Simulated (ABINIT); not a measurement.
# CuI (Marshite): a self-consistent loop beyond G0W0, cycle by cycle, part 3 of 4

How far does self-consistency move the gap of CuI (Marshite)?

ABINIT 10.8.3; PBE and many-body steps on it, plane waves. Known limits of the many-body steps: not at the basis limit; d shell near the gap, gap tends to lie low; no spin-orbit coupling.

So far. Step 11 (QSGW, cycle 3): Against the cycle before, the gap moves by +0.288 eV.

The database entry behind the starting cell differs from later determinations by our own check (about 0.15 % long (mineral sample)), so it need not match the best structure at ambient conditions.

In doubt: a PseudoDojo file used here is known to give poor structures and forces, which bears on pressures, cells, forces and phonons.

## Step 14: QSGW, cycle 4

This step: QSGW on PBE, plane waves, norm-conserving pseudopotentials.

Contents of run.abi:

```
acell 3*1.0 Angstrom
rprim 
  0.000000000000 3.031500000000 3.031500000000
  3.031500000000 -0.000000000000 3.031500000000
  3.031500000000 3.031500000000 0.000000000000
ntypat 2
znucl 29 53
natom 2
typat 1 2
xred 
  0.250000000000 0.250000000000 0.250000000000
  0.000000000000 0.000000000000 0.000000000000
pp_dirpath "pseudos"
pseudos "Cu.upf, I.upf"
ecut 42
ngkpt 4 4 4
nshiftk 1
shiftk 0 0 0
kptopt 1
chksymbreak 0
istwfk *1
occopt 1
irdwfk 1
optdriver 4
nband 139
gwcalctyp 28
ecutsigx 42
symsigma 0
nkptgw 8
kptgw 
  0.0000000000 0.0000000000 0.0000000000
  0.2500000000 0.0000000000 0.0000000000
  0.5000000000 0.0000000000 0.0000000000
  0.2500000000 0.2500000000 0.0000000000
  0.5000000000 0.2500000000 0.0000000000
  -0.2500000000 0.2500000000 0.0000000000
  0.5000000000 0.5000000000 0.0000000000
  -0.2500000000 0.5000000000 0.2500000000
bdgw 
  6 23
  6 23
  6 23
  6 23
  6 23
  6 23
  6 23
  6 23
ecuteps 6
irdscr 1
ppmodel 1
irdqps 1
rhoqpmix 0.3
indata_prefix "in"
outdata_prefix "out"
tmpdata_prefix "tmp"
```

Launch:

```bash
OMP_NUM_THREADS=1 mpirun -n 4 abinit run.abi > log
```

Output:

```text
.Version 10.8.3 of ABINIT. v10.8.2 released Aug 2026.

 Symmetries : space group F-4 3 m (#216); Bravais cF (face-center cubic)
[... echo of the input left out ...]
== DATASET  1 ==================================================================
-   mpi_nproc: 4, omp_nthreads: 1 (-1 if OMP is not activated)

--- !DatasetInfo
iteration_state: {dtset: 1, }
dimensions: {natom: 2, nkpt: 8, mband: 139, nsppol: 1, nspinor: 1, nspden: 1, mpw: 4916, }
cutoff_energies: {ecut:  42.0, pawecutdg:  -1.0, }
[...]
.  kptgw no:  3; Maximum DeltaE = (   0.060  -0.004) for band index:  4
[...]
.  kptgw no:  7; Maximum DeltaE = (   0.052  -0.000) for band index:  5
.  kptgw no:  8; Maximum DeltaE = (  -0.050   0.003) for band index:  7

== END DATASET(S) ==============================================================
================================================================================

 -outvars: echo values of variables after computation  --------
           etotal      0.0000000000E+00
            nband         139
             nkpt           8
          spgroup         216
 [... the other variables as echoed above ...]

 Calculation completed.
```

Wall time 7.4 min (4 MPI ranks of Arm Neoverse V1, shared host); peak memory 1.9 GiB.

Numbers from this step:

```yaml
quasiparticle_gap_on_the_mesh: 2.423 eV
gap_of_the_density_functional_on_the_mesh: 1.093 eV
k_of_the_valence_top: 0, 0, 0
k_of_the_conduction_bottom: 0, 0, 0
least_direct_quasiparticle_gap_on_the_computed_points: 2.423 eV
```

Against the cycle before, the gap moves by +0.143 eV.

## Step 15: Screening, 4×4×4 mesh, 139 bands, screening to 163.3 eV

This step: RPA screening on PBE, plane waves, norm-conserving pseudopotentials.

Contents of run.abi:

```
acell 3*1.0 Angstrom
rprim 
  0.000000000000 3.031500000000 3.031500000000
  3.031500000000 -0.000000000000 3.031500000000
  3.031500000000 3.031500000000 0.000000000000
ntypat 2
znucl 29 53
natom 2
typat 1 2
xred 
  0.250000000000 0.250000000000 0.250000000000
  0.000000000000 0.000000000000 0.000000000000
pp_dirpath "pseudos"
pseudos "Cu.upf, I.upf"
ecut 42
ngkpt 4 4 4
nshiftk 1
shiftk 0 0 0
kptopt 1
chksymbreak 0
istwfk *1
occopt 1
irdwfk 1
optdriver 3
nband 139
ecuteps 6
inclvkb 2
awtr 1
symchi 1
gwcalctyp 28
mbpt_sciss 1.543 eV
nqptdm 1
qptdm 
  0 0 0
indata_prefix "in"
outdata_prefix "out"
tmpdata_prefix "tmp"
```

Output:

```text
.Version 10.8.3 of ABINIT. v10.8.2 released Aug 2026.

 Symmetries : space group F-4 3 m (#216); Bravais cF (face-center cubic)
[... echo of the input left out ...]
== DATASET  1 ==================================================================
-   mpi_nproc: 4, omp_nthreads: 1 (-1 if OMP is not activated)

--- !DatasetInfo
iteration_state: {dtset: 1, }
dimensions: {natom: 2, nkpt: 8, mband: 139, nsppol: 1, nspinor: 1, nspden: 1, mpw: 4916, }
cutoff_energies: {ecut:  42.0, pawecutdg:  -1.0, }
[...]
[... chi0 elements left out ...]
 For q-point:  0.000010 0.000020 0.000030
  dielectric constant =   6.8334
  dielectric constant without local fields =   7.3403

  Average fulfillment of the sum rule on Im[epsilon] for q-point    1 :     58.42  [%]
[... wings left out ...]
== END DATASET(S) ==============================================================
================================================================================

 -outvars: echo values of variables after computation  --------
           etotal      0.0000000000E+00
            nband         139
             nkpt           8
          spgroup         216
 [... the other variables as echoed above ...]

 Calculation completed.
```

Wall time 9.8 s (4 MPI ranks); peak memory 1.1 GiB; 39 s of CPU time.

Numbers from this step:

| Property | Result |
| --- | --- |
| ε∞ with local fields, on this mesh, along the program's q direction | 6.833 |
| the same without local fields | 7.340 |
| plasma frequency | 25.37 eV |
| plane waves in the screening matrix | 259 |

This screening uses the functional's bands under a rigid shift, the mean opening of the cycle before.

## Step 16: Screening, 4×4×4 mesh, 139 bands, screening to 163.3 eV

This step: RPA screening on PBE from quasiparticle energies and orbitals, plane waves, norm-conserving pseudopotentials.

Changes to run.abi since step 15:

```diff
@@ -29,7 +29,13 @@
 symchi 1
+irdqps 1
 gwcalctyp 28
-mbpt_sciss 1.543 eV
-nqptdm 1
+nqptdm 7
 qptdm 
-  0 0 0
+  0.2500000000 0.0000000000 0.0000000000
+  0.5000000000 0.0000000000 0.0000000000
+  0.2500000000 0.2500000000 0.0000000000
+  0.5000000000 0.2500000000 0.0000000000
+  -0.2500000000 0.2500000000 0.0000000000
+  0.5000000000 0.5000000000 0.0000000000
+  -0.2500000000 0.5000000000 0.2500000000
 indata_prefix "in"
```

Contents of mrgscr.stdin:

```
2
merged
q0_SCR
out_SCR
1
```

Launch:

```bash
OMP_NUM_THREADS=1 mpirun -n 4 abinit run.abi > log; mrgscr < mrgscr.stdin
```

Output:

```text
.Version 10.8.3 of ABINIT. v10.8.2 released Aug 2026.

 Symmetries : space group F-4 3 m (#216); Bravais cF (face-center cubic)
[... echo of the input left out ...]
== DATASET  1 ==================================================================
-   mpi_nproc: 4, omp_nthreads: 1 (-1 if OMP is not activated)

--- !DatasetInfo
iteration_state: {dtset: 1, }
dimensions: {natom: 2, nkpt: 8, mband: 139, nsppol: 1, nspinor: 1, nspden: 1, mpw: 4916, }
cutoff_energies: {ecut:  42.0, pawecutdg:  -1.0, }
[...]
q-point number  1        q = ( 0.250000, 0.000000, 0.000000) [r.l.u.]
--------------------------------------------------------------------------------
[... chi0 elements left out ...]
  Average fulfillment of the sum rule on Im[epsilon] for q-point    2 :     69.79  [%]

--------------------------------------------------------------------------------
  q-point number  2        q = ( 0.500000, 0.000000, 0.000000) [r.l.u.]
--------------------------------------------------------------------------------
[... chi0 elements left out ...]
  Average fulfillment of the sum rule on Im[epsilon] for q-point    3 :     64.50  [%]

 [... 5 further q-points ...]
```

The job ended after 40 s (4 MPI ranks; peak memory 1.1 GiB).

This step gave:

| Item | Value |
| --- | --- |
| plasma frequency | 25.37 eV |
| plane waves in the screening matrix | 259 |

This screening reads the quasiparticle levels of the cycle before.

## Step 17: QSGW, cycle 5

This step: QSGW on PBE, plane waves, norm-conserving pseudopotentials.

Changes to run.abi since step 16:

```diff
@@ -23,12 +23,10 @@
 irdwfk 1
-optdriver 3
+optdriver 4
 nband 139
-ecuteps 6
-inclvkb 2
-awtr 1
-symchi 1
-irdqps 1
 gwcalctyp 28
-nqptdm 7
-qptdm 
+ecutsigx 42
+symsigma 0
+nkptgw 8
+kptgw 
+  0.0000000000 0.0000000000 0.0000000000
   0.2500000000 0.0000000000 0.0000000000
@@ -40,2 +38,16 @@
   -0.2500000000 0.5000000000 0.2500000000
+bdgw 
+  6 23
+  6 23
+  6 23
+  6 23
+  6 23
+  6 23
+  6 23
+  6 23
+ecuteps 6
+irdscr 1
+ppmodel 1
+irdqps 1
+rhoqpmix 0.3
 indata_prefix "in"
```

Launch:

```bash
OMP_NUM_THREADS=1 mpirun -n 4 abinit run.abi > log
```

Output:

```text
.Version 10.8.3 of ABINIT. v10.8.2 released Aug 2026.

 Symmetries : space group F-4 3 m (#216); Bravais cF (face-center cubic)
[... echo of the input left out ...]
== DATASET  1 ==================================================================
-   mpi_nproc: 4, omp_nthreads: 1 (-1 if OMP is not activated)

--- !DatasetInfo
iteration_state: {dtset: 1, }
dimensions: {natom: 2, nkpt: 8, mband: 139, nsppol: 1, nspinor: 1, nspden: 1, mpw: 4916, }
cutoff_energies: {ecut:  42.0, pawecutdg:  -1.0, }
[...]
.  kptgw no:  3; Maximum DeltaE = (  -0.011   0.001) for band index:  6
[...]
.  kptgw no:  7; Maximum DeltaE = (   0.039  -0.002) for band index: 17
.  kptgw no:  8; Maximum DeltaE = (   0.033   0.000) for band index: 13

== END DATASET(S) ==============================================================
================================================================================

 -outvars: echo values of variables after computation  --------
           etotal      0.0000000000E+00
            nband         139
             nkpt           8
          spgroup         216
 [... the other variables as echoed above ...]

 Calculation completed.
```

It took 7.4 min on 4 MPI ranks; peak memory 1.9 GiB.

This step gave:

```
quasiparticle gap on the mesh                         : 2.447 eV
gap of the density functional on the mesh             : 1.093 eV
k of the valence top                                  : 0, 0, 0
k of the conduction bottom                            : 0, 0, 0
least direct quasiparticle gap on the computed points : 2.447 eV
```

Against the cycle before, the gap moves by +0.024 eV.

## Step 18: Screening, 4×4×4 mesh, 139 bands, screening to 163.3 eV

This step: RPA screening on PBE, plane waves, norm-conserving pseudopotentials.

Contents of run.abi:

```
acell 3*1.0 Angstrom
rprim 
  0.000000000000 3.031500000000 3.031500000000
  3.031500000000 -0.000000000000 3.031500000000
  3.031500000000 3.031500000000 0.000000000000
ntypat 2
znucl 29 53
natom 2
typat 1 2
xred 
  0.250000000000 0.250000000000 0.250000000000
  0.000000000000 0.000000000000 0.000000000000
pp_dirpath "pseudos"
pseudos "Cu.upf, I.upf"
ecut 42
ngkpt 4 4 4
nshiftk 1
shiftk 0 0 0
kptopt 1
chksymbreak 0
istwfk *1
occopt 1
irdwfk 1
optdriver 3
nband 139
ecuteps 6
inclvkb 2
awtr 1
symchi 1
gwcalctyp 28
mbpt_sciss 1.557 eV
nqptdm 1
qptdm 
  0 0 0
indata_prefix "in"
outdata_prefix "out"
tmpdata_prefix "tmp"
```

Output:

```text
.Version 10.8.3 of ABINIT. v10.8.2 released Aug 2026.

 Symmetries : space group F-4 3 m (#216); Bravais cF (face-center cubic)
[... echo of the input left out ...]
== DATASET  1 ==================================================================
-   mpi_nproc: 4, omp_nthreads: 1 (-1 if OMP is not activated)

--- !DatasetInfo
iteration_state: {dtset: 1, }
dimensions: {natom: 2, nkpt: 8, mband: 139, nsppol: 1, nspinor: 1, nspden: 1, mpw: 4916, }
cutoff_energies: {ecut:  42.0, pawecutdg:  -1.0, }
[...]
[... chi0 elements left out ...]
 For q-point:  0.000010 0.000020 0.000030
  dielectric constant =   6.8167
  dielectric constant without local fields =   7.3224

  Average fulfillment of the sum rule on Im[epsilon] for q-point    1 :     58.44  [%]
[... wings left out ...]
== END DATASET(S) ==============================================================
================================================================================

 -outvars: echo values of variables after computation  --------
           etotal      0.0000000000E+00
            nband         139
             nkpt           8
          spgroup         216
 [... the other variables as echoed above ...]

 Calculation completed.
```

It took 9.7 s on 4 MPI ranks; peak memory 1.1 GiB; 39 s of CPU time.

Numbers from this step:

| Item | Value |
| --- | --- |
| ε∞ with local fields, on this mesh, along the program's q direction | 6.817 |
| the same without local fields | 7.322 |
| plasma frequency | 25.37 eV |
| plane waves in the screening matrix | 259 |

This screening uses the functional's bands under a rigid shift, the mean opening of the cycle before.

## Step 19: Screening, 4×4×4 mesh, 139 bands, screening to 163.3 eV

This step: RPA screening on PBE from quasiparticle energies and orbitals, plane waves, norm-conserving pseudopotentials.

Changes to run.abi since step 18:

```diff
@@ -29,7 +29,13 @@
 symchi 1
+irdqps 1
 gwcalctyp 28
-mbpt_sciss 1.557 eV
-nqptdm 1
+nqptdm 7
 qptdm 
-  0 0 0
+  0.2500000000 0.0000000000 0.0000000000
+  0.5000000000 0.0000000000 0.0000000000
+  0.2500000000 0.2500000000 0.0000000000
+  0.5000000000 0.2500000000 0.0000000000
+  -0.2500000000 0.2500000000 0.0000000000
+  0.5000000000 0.5000000000 0.0000000000
+  -0.2500000000 0.5000000000 0.2500000000
 indata_prefix "in"
```

mrgscr.stdin is that of step 16.

Launch:

```bash
OMP_NUM_THREADS=1 mpirun -n 4 abinit run.abi > log; mrgscr < mrgscr.stdin
```

Output:

```text
.Version 10.8.3 of ABINIT. v10.8.2 released Aug 2026.

 Symmetries : space group F-4 3 m (#216); Bravais cF (face-center cubic)
[... echo of the input left out ...]
== DATASET  1 ==================================================================
-   mpi_nproc: 4, omp_nthreads: 1 (-1 if OMP is not activated)

--- !DatasetInfo
iteration_state: {dtset: 1, }
dimensions: {natom: 2, nkpt: 8, mband: 139, nsppol: 1, nspinor: 1, nspden: 1, mpw: 4916, }
cutoff_energies: {ecut:  42.0, pawecutdg:  -1.0, }
[...]
q-point number  1        q = ( 0.250000, 0.000000, 0.000000) [r.l.u.]
--------------------------------------------------------------------------------
[... chi0 elements left out ...]
  Average fulfillment of the sum rule on Im[epsilon] for q-point    2 :     69.89  [%]

--------------------------------------------------------------------------------
  q-point number  2        q = ( 0.500000, 0.000000, 0.000000) [r.l.u.]
--------------------------------------------------------------------------------
[... chi0 elements left out ...]
  Average fulfillment of the sum rule on Im[epsilon] for q-point    3 :     64.57  [%]

 [... 5 further q-points ...]
```

The job ended after 40 s (4 MPI ranks; peak memory 1.1 GiB; 2.7 min of CPU time).

Numbers from this step:

| Quantity | Value |
| --- | --- |
| plasma frequency | 25.37 eV |
| plane waves in the screening matrix | 259 |

This screening reads the quasiparticle levels of the cycle before.

## Step 20: QSGW, cycle 6

This step: QSGW on PBE, plane waves, norm-conserving pseudopotentials.

Changes to run.abi since step 19:

```diff
@@ -23,12 +23,10 @@
 irdwfk 1
-optdriver 3
+optdriver 4
 nband 139
-ecuteps 6
-inclvkb 2
-awtr 1
-symchi 1
-irdqps 1
 gwcalctyp 28
-nqptdm 7
-qptdm 
+ecutsigx 42
+symsigma 0
+nkptgw 8
+kptgw 
+  0.0000000000 0.0000000000 0.0000000000
   0.2500000000 0.0000000000 0.0000000000
@@ -40,2 +38,16 @@
   -0.2500000000 0.5000000000 0.2500000000
+bdgw 
+  6 23
+  6 23
+  6 23
+  6 23
+  6 23
+  6 23
+  6 23
+  6 23
+ecuteps 6
+irdscr 1
+ppmodel 1
+irdqps 1
+rhoqpmix 0.3
 indata_prefix "in"
```

Launch:

```bash
OMP_NUM_THREADS=1 mpirun -n 4 abinit run.abi > log
```

Output:

```text
.Version 10.8.3 of ABINIT. v10.8.2 released Aug 2026.

 Symmetries : space group F-4 3 m (#216); Bravais cF (face-center cubic)
[... echo of the input left out ...]
== DATASET  1 ==================================================================
-   mpi_nproc: 4, omp_nthreads: 1 (-1 if OMP is not activated)

--- !DatasetInfo
iteration_state: {dtset: 1, }
dimensions: {natom: 2, nkpt: 8, mband: 139, nsppol: 1, nspinor: 1, nspden: 1, mpw: 4916, }
cutoff_energies: {ecut:  42.0, pawecutdg:  -1.0, }
[...]
.  kptgw no:  3; Maximum DeltaE = (  -0.000  -0.005) for band index:  5
[...]
.  kptgw no:  7; Maximum DeltaE = (   0.016   0.002) for band index:  5
.  kptgw no:  8; Maximum DeltaE = (   0.004   0.001) for band index:  7

== END DATASET(S) ==============================================================
================================================================================

 -outvars: echo values of variables after computation  --------
           etotal      0.0000000000E+00
            nband         139
             nkpt           8
          spgroup         216
 [... the other variables as echoed above ...]

 Calculation completed.
```

Wall time 7.4 min (4 MPI ranks); peak memory 1.9 GiB; 29 min of CPU time.

Numbers from this step:

| Property | Result |
| --- | --- |
| quasiparticle gap on the mesh | 2.423 eV |
| gap of the density functional on the mesh | 1.093 eV |
| k of the valence top | 0, 0, 0 |
| k of the conduction bottom | 0, 0, 0 |
| least direct quasiparticle gap on the computed points | 2.423 eV |

Against the cycle before, the gap moves by −0.024 eV.

## Step 21: Screening, 4×4×4 mesh, 139 bands, screening to 163.3 eV

This step: RPA screening on PBE, plane waves, norm-conserving pseudopotentials.

Contents of run.abi:

```
acell 3*1.0 Angstrom
rprim 
  0.000000000000 3.031500000000 3.031500000000
  3.031500000000 -0.000000000000 3.031500000000
  3.031500000000 3.031500000000 0.000000000000
ntypat 2
znucl 29 53
natom 2
typat 1 2
xred 
  0.250000000000 0.250000000000 0.250000000000
  0.000000000000 0.000000000000 0.000000000000
pp_dirpath "pseudos"
pseudos "Cu.upf, I.upf"
ecut 42
ngkpt 4 4 4
nshiftk 1
shiftk 0 0 0
kptopt 1
chksymbreak 0
istwfk *1
occopt 1
irdwfk 1
optdriver 3
nband 139
ecuteps 6
inclvkb 2
awtr 1
symchi 1
gwcalctyp 28
mbpt_sciss 1.524 eV
nqptdm 1
qptdm 
  0 0 0
indata_prefix "in"
outdata_prefix "out"
tmpdata_prefix "tmp"
```

Output:

```text
.Version 10.8.3 of ABINIT. v10.8.2 released Aug 2026.

 Symmetries : space group F-4 3 m (#216); Bravais cF (face-center cubic)
[... echo of the input left out ...]
== DATASET  1 ==================================================================
-   mpi_nproc: 4, omp_nthreads: 1 (-1 if OMP is not activated)

--- !DatasetInfo
iteration_state: {dtset: 1, }
dimensions: {natom: 2, nkpt: 8, mband: 139, nsppol: 1, nspinor: 1, nspden: 1, mpw: 4916, }
cutoff_energies: {ecut:  42.0, pawecutdg:  -1.0, }
[...]
[... chi0 elements left out ...]
 For q-point:  0.000010 0.000020 0.000030
  dielectric constant =   6.8562
  dielectric constant without local fields =   7.3647

  Average fulfillment of the sum rule on Im[epsilon] for q-point    1 :     58.39  [%]
[... wings left out ...]
== END DATASET(S) ==============================================================
================================================================================

 -outvars: echo values of variables after computation  --------
           etotal      0.0000000000E+00
            nband         139
             nkpt           8
          spgroup         216
 [... the other variables as echoed above ...]

 Calculation completed.
```

Elapsed: 9.8 s, on 4 MPI ranks; peak memory 1.2 GiB; 39 s of CPU time.

Numbers from this step:

```yaml
eps_infinity_with_local_fields_on_this_mesh_along_the_program_s_q_direction: 6.856
the_same_without_local_fields: 7.365
plasma_frequency: 25.37 eV
plane_waves_in_the_screening_matrix: 259
```

This screening uses the functional's bands under a rigid shift, the mean opening of the cycle before.

## Step 22: Screening, 4×4×4 mesh, 139 bands, screening to 163.3 eV

This step: RPA screening on PBE from quasiparticle energies and orbitals, plane waves, norm-conserving pseudopotentials.

Changes to run.abi since step 21:

```diff
@@ -29,7 +29,13 @@
 symchi 1
+irdqps 1
 gwcalctyp 28
-mbpt_sciss 1.524 eV
-nqptdm 1
+nqptdm 7
 qptdm 
-  0 0 0
+  0.2500000000 0.0000000000 0.0000000000
+  0.5000000000 0.0000000000 0.0000000000
+  0.2500000000 0.2500000000 0.0000000000
+  0.5000000000 0.2500000000 0.0000000000
+  -0.2500000000 0.2500000000 0.0000000000
+  0.5000000000 0.5000000000 0.0000000000
+  -0.2500000000 0.5000000000 0.2500000000
 indata_prefix "in"
```

mrgscr.stdin is that of step 19.

Launch:

```bash
OMP_NUM_THREADS=1 mpirun -n 4 abinit run.abi > log; mrgscr < mrgscr.stdin
```

Output:

```text
.Version 10.8.3 of ABINIT. v10.8.2 released Aug 2026.

 Symmetries : space group F-4 3 m (#216); Bravais cF (face-center cubic)
[... echo of the input left out ...]
== DATASET  1 ==================================================================
-   mpi_nproc: 4, omp_nthreads: 1 (-1 if OMP is not activated)

--- !DatasetInfo
iteration_state: {dtset: 1, }
dimensions: {natom: 2, nkpt: 8, mband: 139, nsppol: 1, nspinor: 1, nspden: 1, mpw: 4916, }
cutoff_energies: {ecut:  42.0, pawecutdg:  -1.0, }
[...]
q-point number  1        q = ( 0.250000, 0.000000, 0.000000) [r.l.u.]
--------------------------------------------------------------------------------
[... chi0 elements left out ...]
  Average fulfillment of the sum rule on Im[epsilon] for q-point    2 :     69.91  [%]

--------------------------------------------------------------------------------
  q-point number  2        q = ( 0.500000, 0.000000, 0.000000) [r.l.u.]
--------------------------------------------------------------------------------
[... chi0 elements left out ...]
  Average fulfillment of the sum rule on Im[epsilon] for q-point    3 :     64.58  [%]

 [... 5 further q-points ...]
```

Elapsed: 40 s, on 4 MPI ranks; peak memory 1.1 GiB.

Numbers from this step:

| Quantity | Value |
| --- | --- |
| plasma frequency | 25.37 eV |
| plane waves in the screening matrix | 259 |

This screening reads the quasiparticle levels of the cycle before.

(Part 3 of 4 ends here.)

[Paths, hosts, dates, memory and timing lines, banners, echoed tables and standing remarks are left out of the program output.]

[Logs are printed without paths, hosts, clocks, repeated set-up lines and the standing remarks that a program may print on its own settings, such as how far it seeks lower states.]

[Runs of the session that timed out or met a known fault of the program may be left out.]

[Hosts, paths, dates, database ids (printed as entryN), source tags and the programs' standing remarks are cut or masked in the printed files.]

[G0W0 gaps are taken among the corrected bands and points alone; a level outside them can change the order at an edge.]

[Where the unnamed code stands beside ABINIT at settings called matched, ABINIT's density can come from a denser mesh and the files from another edition; pairs whose starting gaps differed by over 0.03 eV were left out, so agreement reads better than it is.]
